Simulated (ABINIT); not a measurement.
# SnS2 (Berndtite-2T): G0W0 in ABINIT against the bands in the self-energy

Aim: move the bands in the self-energy of a G0W0 run on SnS2 (Berndtite-2T) over a wide range.

Program: ABINIT 10.8.3. Level of theory: PBE and many-body steps on it, plane waves. Results are calculated unless marked as measured.

The database entry behind the starting cell differs from later determinations by our own check (c about 0.5 % short), so it need not match the best structure at ambient conditions.

## (1) Starting point

The structure is trigonal, space group P-3m1 (No. 164). The conventional cell has a = 3.639 Å, b = 3.639 Å, c = 5.868 Å, α = 90.00°, β = 90.00°, γ = 120.00°. Nearest to Sn lie 6 S at 2.56 Å. Nearest to S lie 3 Sn at 2.56 Å. Farther neighbours and most contacts between anions are not listed.

Coordinates:

```cif
data_structure
_symmetry_space_group_name_H-M 'P-3m1'
_symmetry_Int_Tables_number 164
_cell_length_a 3.6390
_cell_length_b 3.6390
_cell_length_c 5.8680
_cell_angle_alpha 90.000
_cell_angle_beta 90.000
_cell_angle_gamma 120.000
_cell_volume 67.30
loop_
_atom_site_label
_atom_site_type_symbol
_atom_site_symmetry_multiplicity
_atom_site_Wyckoff_symbol
_atom_site_fract_x
_atom_site_fract_y
_atom_site_fract_z
_atom_site_occupancy
Sn1 Sn 1 a 0.00000 0.00000 0.00000 1
S1 S 2 d 0.33333 0.66667 0.25000 1
```

The cell and positions come from the Crystallography Open Database and are kept as given unless a step says otherwise.

## (2) Screening, 3×3×2 mesh, 445 bands, screening to 272.1 eV

This step: ABINIT 10.8.3; RPA screening on PBE, plane waves, norm-conserving pseudopotentials.

The RPA dielectric matrix is built and inverted for each q.

run.abi

```
acell 3*1.0 Angstrom
rprim 
  3.639000000016 -0.000000000004 0.000000000000
  -1.819500000005 3.151466444388 0.000000000000
  0.000000000000 0.000000000000 5.868000000000
ntypat 2
znucl 50 16
natom 3
typat 1 2 2
xred 
  0.000000000000 0.000000000000 0.000000000000
  0.333333333333 0.666666666667 0.250000000000
  0.666666666667 0.333333333333 0.750000000000
pp_dirpath "pseudos"
pseudos "Sn.upf, S.upf"
ecut 32
ngkpt 3 3 2
nshiftk 1
shiftk 0 0 0
kptopt 1
chksymbreak 0
istwfk *1
occopt 1
irdwfk 1
optdriver 3
nband 445
ecuteps 10
inclvkb 2
awtr 1
symchi 1
indata_prefix "in"
outdata_prefix "out"
tmpdata_prefix "tmp"
```

The run is started by

```console
OMP_NUM_THREADS=1 mpirun -n 8 abinit run.abi > log
```

What it wrote:

```text
.Version 10.8.3 of ABINIT. v10.8.2 released Aug 2026.

 Symmetries : space group P-3 m 1 (#164); Bravais hP (primitive hexag.)
[... echo of the input left out ...]
== DATASET  1 ==================================================================
-   mpi_nproc: 8, omp_nthreads: 1 (-1 if OMP is not activated)

--- !DatasetInfo
iteration_state: {dtset: 1, }
dimensions: {natom: 3, nkpt: 6, mband: 445, nsppol: 1, nspinor: 1, nspden: 1, mpw: 3959, }
cutoff_energies: {ecut:  32.0, pawecutdg:  -1.0, }
electrons: {nelect:   2.60000000E+01, charge:   0.00000000E+00, occopt:   1.00000000E+00, tsmear:   1.00000000E-02, }

 SCREENING: Calculation of the susceptibility and dielectric matrices

 Based on a program developped by R.W. Godby, V. Olevano, G. Onida, and L. Reining.
 Incorporated in ABINIT by V. Olevano, G.-M. Rignanese, and M. Torrent.
.Using double precision arithmetic ; gwpc =  8

[... cell and pseudopotentials left out ...]
--------------------------------------------------------------------------------

 ==== K-mesh for the wavefunctions ====
 Number of points in the irreducible wedge :     6
[... list of points left out ...]
 Together with 12 symmetry operations and time-reversal symmetry
 yields    18 points in the full Brillouin Zone.

 ==== Q-mesh for the screening function ====
 Number of points in the irreducible wedge :     6
[... list of points left out ...]
 Together with 12 symmetry operations and time-reversal symmetry
 yields    18 points in the full Brillouin Zone.

 setmesh: FFT mesh size selected  =    24x   24x   45
          total number of points  =        25920

 vcoul_init : cutoff-mode = AUXILIARY_FUNCTION
 q-points for optical limit:   1
     1)      0.000010    0.000020    0.000030

- screening: taking advantage of time-reversal symmetry
- Maximum band index for partially occupied states nbvw = 13
- Remaining bands to be divided among processors   nbcw = 432
- Number of bands treated by each node ~54

 Number of electrons calculated from density =   26.0000; Expected =   26.0000
 average of density, n =  0.057252
 r_s =    1.6096
 omega_plasma =   23.0808 [eV]

 calculating chi0 at frequencies [eV] :
  1    0.000000E+00    0.000000E+00
  2    0.000000E+00    2.308084E+01

--------------------------------------------------------------------------------
  q-point number  1        q = ( 0.000000, 0.000000, 0.000000) [r.l.u.]
--------------------------------------------------------------------------------
[... chi0 elements left out ...]
 For q-point:  0.000010 0.000020 0.000030
  dielectric constant =  11.0042
  dielectric constant without local fields =  12.8167

  Average fulfillment of the sum rule on Im[epsilon] for q-point    1 :    125.77  [%]
[... wings left out ...]
  q-point number  2        q = ( 0.333333, 0.000000, 0.000000) [r.l.u.]
--------------------------------------------------------------------------------
[... chi0 elements left out ...]
  Average fulfillment of the sum rule on Im[epsilon] for q-point    2 :    132.15  [%]

 [... 4 further q-points ...]
```

The job ended after 2.1 min (8 MPI ranks of Intel Xeon Platinum 8488C (Sapphire Rapids), shared host; peak memory 2.3 GiB; 17 min of CPU time).

Numbers from this step:

```yaml
eps_infinity_with_local_fields_on_this_mesh_along_the_program_s_q_direction: 11.00
the_same_without_local_fields: 12.82
plasma_frequency: 23.08 eV
plane_waves_in_the_screening_matrix: 687
```

Local fields lower ε∞ by 14 %. On a Γ-centred mesh this coarse the value itself is usually too large, while a short band sum pulls it down.

## (3) 21 bands

This step: G0W0 on PBE, plane waves, norm-conserving pseudopotentials.

Changes to run.abi since step 2:

```diff
@@ -24,8 +24,17 @@
 irdwfk 1
-optdriver 3
-nband 445
+optdriver 4
+nband 21
+gwcalctyp 0
+ecutsigx 32
+symsigma 1
+nkptgw 2
+kptgw 
+  0.0000000000 0.0000000000 0.0000000000
+  0.3333333333 0.0000000000 0.5000000000
+bdgw 
+  11 15
+  12 15
 ecuteps 10
-inclvkb 2
-awtr 1
-symchi 1
+irdscr 1
+ppmodel 1
 indata_prefix "in"
```

What it wrote:

```text
.Version 10.8.3 of ABINIT. v10.8.2 released Aug 2026.

 Symmetries : space group P-3 m 1 (#164); Bravais hP (primitive hexag.)
[... echo of the input left out ...]
== DATASET  1 ==================================================================
-   mpi_nproc: 8, omp_nthreads: 1 (-1 if OMP is not activated)

--- !DatasetInfo
iteration_state: {dtset: 1, }
dimensions: {natom: 3, nkpt: 6, mband: 21, nsppol: 1, nspinor: 1, nspden: 1, mpw: 3959, }
cutoff_energies: {ecut:  32.0, pawecutdg:  -1.0, }
electrons: {nelect:   2.60000000E+01, charge:   0.00000000E+00, occopt:   1.00000000E+00, tsmear:   1.00000000E-02, }

 SIGMA: Calculation of the GW corrections

 Based on a program developped by R.W. Godby, V. Olevano, G. Onida, and L. Reining.
 Incorporated in ABINIT by V. Olevano, G.-M. Rignanese, and M. Torrent.
.Using double precision arithmetic ; gwpc =  8

[... cell and pseudopotentials left out ...]
--------------------------------------------------------------------------------

 ==== K-mesh for the wavefunctions ====
 Number of points in the irreducible wedge :     6
[... list of points left out ...]
 Together with 12 symmetry operations and time-reversal symmetry
 yields    18 points in the full Brillouin Zone.

 ==== Q-mesh for screening function ====
 Number of points in the irreducible wedge :     6
[... list of points left out ...]
 Together with 12 symmetry operations and time-reversal symmetry
 yields    18 points in the full Brillouin Zone.

 vcoul_init : cutoff-mode = AUXILIARY_FUNCTION
 q-points for optical limit:   1
     1)      0.000010    0.000020    0.000030
 setmesh: FFT mesh size selected  =    32x   32x   60
          total number of points  =        61440

 Number of electrons calculated from density =   26.0000; Expected =   26.0000
 average of density, n =  0.057252
 r_s =    1.6096
 omega_plasma =   23.0808 [eV]

 === KS Band Gaps ===
  >>>> For spin  1
   Minimum direct gap =   1.9522 [eV], located at k-point      :   0.0000  0.0000  0.0000
   Fundamental gap    =   1.8905 [eV], Top of valence bands at :   0.0000  0.0000  0.0000
                                       Bottom of conduction at :   0.3333  0.0000  0.5000
 SIGMA fundamental parameters:
 PLASMON POLE MODEL  1
 number of plane-waves for SigmaX                 3959
 number of plane-waves for SigmaC and W            687
 number of plane-waves for wavefunctions          3959
 number of bands                                    21
 number of independent spin polarizations            1
 number of spinorial components                      1
 number of k-points in IBZ                           6
 number of q-points in IBZ                           6
 number of symmetry operations                      12
 number of k-points in BZ                           18
 number of q-points in BZ                           18
 number of frequencies for dSigma/dE                 9
 frequency step for dSigma/dE [eV]                0.25
 number of omega for Sigma on real axis              0
 max omega for Sigma on real axis  [eV]           0.00
 zcut for avoiding poles [eV]                     0.10

 EPSILON^-1 parameters (SCR file):
 dimension of the eps^-1 matrix on file            687
 dimension of the eps^-1 matrix used               687
 number of plane-waves for wavefunctions          3959
 number of bands                                   445
 number of q-points in IBZ                           6
 number of frequencies                               2
 number of real frequencies                          1
 number of imag frequencies                          1

 matrix elements of self-energy operator (all in [eV])

 Perturbative Calculation

--- !SelfEnergy_ee
iteration_state: {dtset: 1, }
kpoint     : [   0.000,    0.000,    0.000, ]
spin       : 1
KS_gap     :    1.952
QP_gap     :    2.675
Delta_QP_KS:    0.723
data: !SigmaeeData |
     Band     E0 <VxcDFT>   SigX SigC(E0)      Z dSigC/dE  Sig(E)    E-E0       E
       11   3.379 -13.527 -16.006   3.771   0.789  -0.268 -12.507   1.019   4.398
       12   3.379 -13.527 -16.006   3.771   0.789  -0.268 -12.507   1.019   4.398
       13   3.772 -13.459 -16.122   3.897   0.793  -0.261 -12.481   0.978   4.750
       14   5.724 -12.661  -8.638  -1.940   0.817  -0.225 -10.960   1.701   7.426
       15   7.427 -10.579  -6.322  -2.394   0.831  -0.204  -9.032   1.547   8.974

--- !SelfEnergy_ee
iteration_state: {dtset: 1, }
kpoint     : [   0.333,    0.000,    0.500, ]
spin       : 1
KS_gap     :    2.437
QP_gap     :    3.213
Delta_QP_KS:    0.776
data: !SigmaeeData |
     Band     E0 <VxcDFT>   SigX SigC(E0)      Z dSigC/dE  Sig(E)    E-E0       E
       12   2.696 -12.612 -15.447   3.824   0.790  -0.266 -11.830   0.782   3.478
       13   3.225 -13.259 -15.819   3.782   0.789  -0.267 -12.295   0.964   4.190
       14   5.663 -12.432  -8.731  -1.568   0.816  -0.226 -10.692   1.740   7.403
       15   8.753 -10.737  -6.262  -2.335   0.829  -0.206  -8.963   1.774  10.527

== END DATASET(S) ==============================================================
================================================================================

 -outvars: echo values of variables after computation  --------
           etotal      0.0000000000E+00
            nband          21
             nkpt           6
          spgroup         164
 [... the other variables as echoed above ...]

 Calculation completed.
```

Run time: 8.6 s. Hardware: 8 MPI ranks; peak memory 2.2 GiB; 67 s of CPU time.

This step gave:

```yaml
g0w0_gap_on_the_points_computed: 2.653 eV
starting_gap_on_the_mesh: 1.890 eV
k_of_the_valence_top: 0, 0, 0
k_of_the_conduction_bottom: 0.3333, 0, 0.5
z_at_the_valence_top: 0.793
z_at_the_conduction_bottom: 0.816
least_direct_g0w0_gap_on_the_computed_points: 2.676 eV
```

## (4) 26 bands

Changes to run.abi since step 3:

```diff
@@ -25,3 +25,3 @@
 optdriver 4
-nband 21
+nband 26
 gwcalctyp 0
```

What it wrote:

```text
.Version 10.8.3 of ABINIT. v10.8.2 released Aug 2026.

 Symmetries : space group P-3 m 1 (#164); Bravais hP (primitive hexag.)
[... echo of the input left out ...]
== DATASET  1 ==================================================================
-   mpi_nproc: 8, omp_nthreads: 1 (-1 if OMP is not activated)

--- !DatasetInfo
iteration_state: {dtset: 1, }
dimensions: {natom: 3, nkpt: 6, mband: 26, nsppol: 1, nspinor: 1, nspden: 1, mpw: 3959, }
cutoff_energies: {ecut:  32.0, pawecutdg:  -1.0, }
electrons: {nelect:   2.60000000E+01, charge:   0.00000000E+00, occopt:   1.00000000E+00, tsmear:   1.00000000E-02, }

 SIGMA: Calculation of the GW corrections

 Based on a program developped by R.W. Godby, V. Olevano, G. Onida, and L. Reining.
 Incorporated in ABINIT by V. Olevano, G.-M. Rignanese, and M. Torrent.
.Using double precision arithmetic ; gwpc =  8

[... cell and pseudopotentials left out ...]
--------------------------------------------------------------------------------

 ==== K-mesh for the wavefunctions ====
 Number of points in the irreducible wedge :     6
[... list of points left out ...]
 Together with 12 symmetry operations and time-reversal symmetry
 yields    18 points in the full Brillouin Zone.

 ==== Q-mesh for screening function ====
 Number of points in the irreducible wedge :     6
[... list of points left out ...]
 Together with 12 symmetry operations and time-reversal symmetry
 yields    18 points in the full Brillouin Zone.

 vcoul_init : cutoff-mode = AUXILIARY_FUNCTION
 q-points for optical limit:   1
     1)      0.000010    0.000020    0.000030
 setmesh: FFT mesh size selected  =    32x   32x   60
          total number of points  =        61440

 Number of electrons calculated from density =   26.0000; Expected =   26.0000
[...]
number of omega for Sigma on real axis              0
 max omega for Sigma on real axis  [eV]           0.00
 zcut for avoiding poles [eV]                     0.10

 EPSILON^-1 parameters (SCR file):
 dimension of the eps^-1 matrix on file            687
 dimension of the eps^-1 matrix used               687
 number of plane-waves for wavefunctions          3959
 number of bands                                   445
 number of q-points in IBZ                           6
 number of frequencies                               2
 number of real frequencies                          1
 number of imag frequencies                          1

 matrix elements of self-energy operator (all in [eV])

 Perturbative Calculation

--- !SelfEnergy_ee
iteration_state: {dtset: 1, }
kpoint     : [   0.000,    0.000,    0.000, ]
spin       : 1
KS_gap     :    1.952
QP_gap     :    2.771
Delta_QP_KS:    0.819
data: !SigmaeeData |
     Band     E0 <VxcDFT>   SigX SigC(E0)      Z dSigC/dE  Sig(E)    E-E0       E
       11   3.379 -13.527 -16.006   3.379   0.783  -0.278 -12.822   0.705   4.083
       12   3.379 -13.527 -16.006   3.379   0.783  -0.278 -12.822   0.705   4.083
       13   3.772 -13.459 -16.122   3.388   0.785  -0.275 -12.890   0.568   4.341
[...]
--- !SelfEnergy_ee
iteration_state: {dtset: 1, }
kpoint     : [   0.333,    0.000,    0.500, ]
spin       : 1
KS_gap     :    2.437
QP_gap     :    3.198
Delta_QP_KS:    0.761
data: !SigmaeeData |
     Band     E0 <VxcDFT>   SigX SigC(E0)      Z dSigC/dE  Sig(E)    E-E0       E
[...]
14   5.663 -12.432  -8.731  -2.003   0.808  -0.238 -11.061   1.371   7.034
       15   8.753 -10.737  -6.262  -2.818   0.818  -0.223  -9.382   1.355  10.108

== END DATASET(S) ==============================================================
================================================================================

 -outvars: echo values of variables after computation  --------
           etotal      0.0000000000E+00
            nband          26
             nkpt           6
          spgroup         164
 [... the other variables as echoed above ...]

 Calculation completed.
```

It took 10 s on 8 MPI ranks; peak memory 2.2 GiB; 80 s of CPU time.

Numbers from this step:

| Item | Value |
| --- | --- |
| G0W0 gap on the points computed | 2.693 eV |
| starting gap on the mesh | 1.890 eV |
| k of the valence top | 0, 0, 0 |
| k of the conduction bottom | 0.3333, 0, 0.5 |
| Z at the valence top | 0.785 |
| Z at the conduction bottom | 0.808 |
| least direct G0W0 gap on the computed points | 2.771 eV |

## (5) 51 bands

Changes to run.abi since step 4:

```diff
@@ -25,3 +25,3 @@
 optdriver 4
-nband 26
+nband 51
 gwcalctyp 0
```

What it wrote:

```text
.Version 10.8.3 of ABINIT. v10.8.2 released Aug 2026.

 Symmetries : space group P-3 m 1 (#164); Bravais hP (primitive hexag.)
[... echo of the input left out ...]
== DATASET  1 ==================================================================
-   mpi_nproc: 8, omp_nthreads: 1 (-1 if OMP is not activated)

--- !DatasetInfo
iteration_state: {dtset: 1, }
dimensions: {natom: 3, nkpt: 6, mband: 51, nsppol: 1, nspinor: 1, nspden: 1, mpw: 3959, }
cutoff_energies: {ecut:  32.0, pawecutdg:  -1.0, }
electrons: {nelect:   2.60000000E+01, charge:   0.00000000E+00, occopt:   1.00000000E+00, tsmear:   1.00000000E-02, }

 SIGMA: Calculation of the GW corrections

 Based on a program developped by R.W. Godby, V. Olevano, G. Onida, and L. Reining.
 Incorporated in ABINIT by V. Olevano, G.-M. Rignanese, and M. Torrent.
.Using double precision arithmetic ; gwpc =  8

[... cell and pseudopotentials left out ...]
--------------------------------------------------------------------------------

 ==== K-mesh for the wavefunctions ====
 Number of points in the irreducible wedge :     6
[... list of points left out ...]
 Together with 12 symmetry operations and time-reversal symmetry
 yields    18 points in the full Brillouin Zone.

 ==== Q-mesh for screening function ====
 Number of points in the irreducible wedge :     6
[... list of points left out ...]
 Together with 12 symmetry operations and time-reversal symmetry
 yields    18 points in the full Brillouin Zone.

 vcoul_init : cutoff-mode = AUXILIARY_FUNCTION
 q-points for optical limit:   1
     1)      0.000010    0.000020    0.000030
 setmesh: FFT mesh size selected  =    32x   32x   60
          total number of points  =        61440

 Number of electrons calculated from density =   26.0000; Expected =   26.0000
[...]
number of omega for Sigma on real axis              0
 max omega for Sigma on real axis  [eV]           0.00
 zcut for avoiding poles [eV]                     0.10

 EPSILON^-1 parameters (SCR file):
 dimension of the eps^-1 matrix on file            687
 dimension of the eps^-1 matrix used               687
 number of plane-waves for wavefunctions          3959
 number of bands                                   445
 number of q-points in IBZ                           6
 number of frequencies                               2
 number of real frequencies                          1
 number of imag frequencies                          1

 matrix elements of self-energy operator (all in [eV])

 Perturbative Calculation

--- !SelfEnergy_ee
iteration_state: {dtset: 1, }
kpoint     : [   0.000,    0.000,    0.000, ]
spin       : 1
KS_gap     :    1.952
QP_gap     :    2.754
Delta_QP_KS:    0.801
data: !SigmaeeData |
     Band     E0 <VxcDFT>   SigX SigC(E0)      Z dSigC/dE  Sig(E)    E-E0       E
       11   3.379 -13.527 -16.006   2.498   0.772  -0.296 -13.512   0.014   3.393
       12   3.379 -13.527 -16.006   2.498   0.772  -0.296 -13.512   0.014   3.393
       13   3.772 -13.459 -16.122   2.469   0.773  -0.293 -13.609  -0.150   3.622
[...]
--- !SelfEnergy_ee
iteration_state: {dtset: 1, }
kpoint     : [   0.333,    0.000,    0.500, ]
spin       : 1
KS_gap     :    2.437
QP_gap     :    3.114
Delta_QP_KS:    0.676
data: !SigmaeeData |
     Band     E0 <VxcDFT>   SigX SigC(E0)      Z dSigC/dE  Sig(E)    E-E0       E
[...]
14   5.663 -12.432  -8.731  -2.910   0.796  -0.257 -11.803   0.629   6.292
       15   8.753 -10.737  -6.262  -3.763   0.803  -0.245 -10.166   0.571   9.324

== END DATASET(S) ==============================================================
================================================================================

 -outvars: echo values of variables after computation  --------
           etotal      0.0000000000E+00
            nband          51
             nkpt           6
          spgroup         164
 [... the other variables as echoed above ...]

 Calculation completed.
```

It took 15 s on 8 MPI ranks; peak memory 2.3 GiB.

This step gave:

| Quantity | Value |
| --- | --- |
| G0W0 gap on the points computed | 2.67 eV |
| starting gap on the mesh | 1.890 eV |
| k of the valence top | 0, 0, 0 |
| k of the conduction bottom | 0.3333, 0, 0.5 |
| Z at the valence top | 0.773 |
| Z at the conduction bottom | 0.796 |
| least direct G0W0 gap on the computed points | 2.753 eV |

[end of part 1 of 2]

[Paths, hosts, dates, memory and timing lines, banners, echoed tables and standing remarks are left out of the program output.]

[Logs are printed without paths, hosts, clocks, repeated set-up lines and the standing remarks that a program may print on its own settings, such as how far it seeks lower states.]

[Runs of the session that timed out or met a known fault of the program may be left out.]

[Hosts, paths, dates, database ids (printed as entryN), source tags and the programs' standing remarks are cut or masked in the printed files.]

[G0W0 gaps are taken among the corrected bands and points alone; a level outside them can change the order at an edge.]

[Where the unnamed code stands beside ABINIT at settings called matched, ABINIT's density can come from a denser mesh and the files from another edition; pairs whose starting gaps differed by over 0.03 eV were left out, so agreement reads better than it is.]
